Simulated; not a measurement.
# Y (P6_3/mmc): ballistic conductance, part 3 of 3

Aim: how many channels does Y (P6_3/mmc) offer at the Fermi level, and how does that depend on direction?

unnamed code; plane-wave DFT, PBE, PAW files; ballistic transport by layer matching (Landauer), zero bias.

So far. Step 5 (Current along the normal of (110)): The ballistic conductance of the lead is 5.6e14 S/m², 0.0018 % under the 5.6e14 S/m² of the last finished run, within the error estimates, leads' steps apart, of 9.6 and 11 %.

## (9) Transmission mesh of span 130 Å: output.transmission.kmesh = [42, 42]

This rung of the mesh ladder takes 42×42 points.

Contents of input.yaml:

```yaml
crystal:
  lattice:
    - [3.6515, 0.0, 0.0]
    - [-1.82575, 3.1622917619, 0.0]
    - [0.0, 0.0, 5.7474]
  atoms:
    - { symbol: "Y", position: [0.6666666667, 0.3333333333, 0.25] }
    - { symbol: "Y", position: [0.3333333333, 0.6666666667, 0.75] }
hamiltonian:
  xc: pbe
scf:
  occupations: { method: fermi_dirac, width: 0.1 }
kpoints:
  mp_grid: { grid: [13, 13, 7] }
output:
  transmission:
    leads: [[0, 0]]
    kmesh: [42, 42]
    e_range: [-0.27, 0.27]
    de: 0.036
```

Launch:

```console
dft run input.yaml --threads 8 --pin off --max-ram 14336MiB --backend cpu --events-out ev --progress --plain --runs-dir out
```

Numbers of over 12 decimals in the logs are rounded to 6 here.

Log:

```text
[...]
Crystal: 2 atoms, lattice volume = 66.366 Å³
Basis set: ecut = 420 eV, 1291 PW (Γ)
Bands: 15, of which v1, the nominal top of the filled ones, is band 11 counted from 1 (10 counted from 0)
Symmetry: 24 space group operations
[...]
k-points: 84 of 1183
[...]
SCF iter   1: F=—  HF=-7697.397690 eV  |F-HF|=—  |Δ(HF+E_count)|=         —  Δρ=1.59e-3  dr2=1.27e-3  ethr=1.77e-3  ⟨swp⟩=4.3  Hψ=5472  notcnv=0
[...]
SCF iter   6: F=-7697.398591 eV  HF=-7697.398591 eV  |F-HF|=4.62e-9  |Δ(HF+E_count)|=   3.84e-8  Δρ=3.83e-6  dr2=7.41e-9  ethr=1.82e-10  ⟨swp⟩=1.0  Hψ=3839  notcnv=0
SCF 1 converged in 6 iterations: F = -7697.398591 eV  dr2 = 7.41e-9
[...]
transmission: 136 of 1352 steps passed
transmission: 272 of 1352 steps passed
[...]
transmission: 1352 of 1352 steps passed
SCF converged after 6 iterations
Free energy (F): -7697.398591 eV
[...]
Internal energy: -7697.274173 eV  (E = F + TS)
E sigma→0 (E₀):  -7697.336382 eV
Entropy (-TS):   -0.124418 eV (-62.209 meV/atom)
Fermi energy:    9.219270 eV
[...]
--- Band table (eV; the first three rows and the last of 84) ---
  k-point 0: bands = [... 7 lower, -13.1591, 4.5864, 7.3863, 10.0483, 10.9695, 10.9695, 11.2373, 11.5607]
  k-point 1: bands = [... 7 lower, -13.1890, 4.7174, 7.2834, 9.9447, 10.8991, 10.8991, 11.1095, 11.4509]
  k-point 2: bands = [... 7 lower, -13.2009, 5.0938, 6.9256, 9.8465, 10.7727, 10.8172, 10.8172, 11.2108]
  k-point 83: bands = [... 7 lower, -13.2565, 8.5663, 8.5946, 9.0209, 9.1517, 9.5892, 9.7218, 11.7172]
--- Transmission ---
  basis      : 97 plane waves across, 8 finite elements along
  points     : 169, standing for a mesh of 42 x 42
[...]
crystal 0  : Y2, at the sites [0, 0], period 5.7474 Å: whole cells are its period
[...]
filled         : 4.1 meV under the level at which it is neutral
    channels       : 1.442177e0 a spin
[...]
slowest decay  : 0.0341 /Å at (0.1667, 0.0476)
```

Elapsed: 1.8 min, on 8 threads of Arm Neoverse N1, shared host; peak memory 0.5 GiB.

Numbers from this step:

| Item | Value |
| --- | --- |
| free energy | -7697.3986 eV |
| energy at zero smearing | -7697.3364 eV |
| cell area | 11.55 Å² |
| ballistic conductance of the lead | 9.46e14 S/m² |
| estimated errors of the lead's conductance | 0, 1.3, 0.3 % (band edges, k-mesh, distance from neutral) |
| lead conductance per cell | 1.409 G₀ |

Per spin. Open channels, zone mean, lead against energy, zero at the Fermi level:

| energy (eV) | open channels, zone mean, lead |
| --- | --- |
| -0.270 | 0.957 |
| -0.234 | 1.05 |
| -0.198 | 1.15 |
| -0.162 | 1.24 |
| -0.126 | 1.27 |
| -0.090 | 1.30 |
| -0.054 | 1.33 |
| -0.018 | 1.39 |
| 0.018 | 1.44 |
| 0.054 | 1.48 |
| 0.090 | 1.49 |
| 0.126 | 1.42 |
| 0.162 | 1.34 |
| 0.198 | 1.16 |
| 0.234 | 0.813 |
| 0.270 | 0.612 |

Open channels over k1 and k2. At -0.0180 eV from the Fermi level (the log's summary may quote the solved energy on the other side of it).

Ten even steps from '0' (0.00) to '9' (2.00), each cell a mean:
```
999999999999999999999999999999
999977999999877999999999999999
999544558886544569999996028999
999444444444444445999997000899
999744444666654444699999822899
999964457777776654479999999999
999964486000000257547999999999
999964495000000003864589999999
999644495000000000177545699999
999444475000000000005754458999
999644456100000000000554444999
999854446500000000000074444599
999996444781000000000087444599
999999976468400000000087446999
999999999745760000000087447999
999999999985556522222585447999
999878999997544568888754445999
999500599999644444444444444699
999820089999975444455554444599
999996699999998755699998655799
999999999999999999999999999999
999999999999999999999999999999
```
Columns: k1 (b1) from -0.5 to 0.476; rows upwards: k2 (b2) from -0.5 to 0.476.

K parallel (0, 0); listed up to 1.5 Å⁻¹. Im kz of the slowest decaying states against energy, zero at the Fermi level:

| energy (eV) | decay 1 (Å⁻¹) | decay 2 (Å⁻¹) | decay 3 (Å⁻¹) |
| --- | --- | --- | --- |
| -0.270 | 0.312 | 0.731 | 1.26 |
| -0.234 | 0.308 | 0.725 | 1.26 |
| -0.198 | 0.304 | 0.718 | 1.25 |
| -0.162 | 0.300 | 0.712 | 1.25 |
| -0.126 | 0.295 | 0.706 | 1.25 |
| -0.090 | 0.290 | 0.699 | 1.24 |
| -0.054 | 0.285 | 0.693 | 1.24 |
| -0.018 | 0.280 | 0.686 | 1.23 |
| 0.018 | 0.274 | 0.679 | 1.23 |
| 0.054 | 0.268 | 0.672 | 1.23 |
| 0.090 | 0.262 | 0.665 | 1.22 |
| 0.126 | 0.255 | 0.658 | 1.22 |
| 0.162 | 0.248 | 0.651 | 1.22 |
| 0.198 | 0.240 | 0.644 | 1.21 |
| 0.234 | 0.232 | 0.637 | 1.21 |
| 0.270 | 0.223 | 0.629 | 1.21 |

## (10) Conductance against the mesh

This step: plane-wave DFT, PBE, PAW files; ballistic transport by layer matching (Landauer), zero bias; conductance against the mesh across the current.

Table of ballistic conductance of the lead by span of the mesh:

| span of the mesh (Å) | ballistic conductance of the lead (S/m²) |
| --- | --- |
| 20.0 | 1.0e15 |
| 40.0 | 9.2e14 |
| 70.0 | 9.4e14 |
| 130.0 | 9.5e14 |

## (11) Results

| Item | Value |
| --- | --- |
| Sharvin conductance along the normal of (001) | 9.4e14 S/m² |
| Sharvin conductance along the normal of (100) | 5.6e14 S/m² |
| Sharvin conductance along the normal of (110) | 5.6e14 S/m² |
| DOS at the Fermi level per atom | 1.99 states/eV an atom |
| r.m.s. Fermi speed | 3.1e5 m/s |
| resistivity × relaxation time | 3.3e-21 Ω m s |

In words: Y (P6_3/mmc) conducts ballistically at 0.56 to 0.94×10¹⁵ S/m², near copper's free-electron value, G0 k_F²/4π = 1.14×10¹⁵ S/m² for k_F = 1.36 Å⁻¹. The mean over these directions is 0.69×10¹⁵ S/m²; for a spherical Fermi surface 3/(4 G/A) would give ρλ = 11×10⁻¹⁶ Ω m², and narrow wires want a small ρλ. The best direction conducts 1.7 times the worst, well beyond the error estimate of up to 11 % for each. This Fermi surface has several sheets, so the spherical formula is a guide alone. A ballistic conductance counts channels; it says nothing of how often electrons scatter. Among the rungs at advised settings, the program's error estimates for the conductances, leads' steps apart, run from 4.1 to 11 %.

[Logs are printed without paths, hosts, clocks, repeated set-up lines and the standing remarks that a program may print on its own settings, such as how far it seeks lower states.]

[Hosts, paths, dates, database ids (printed as entryN), source tags and the programs' standing remarks are cut or masked in the printed files.]
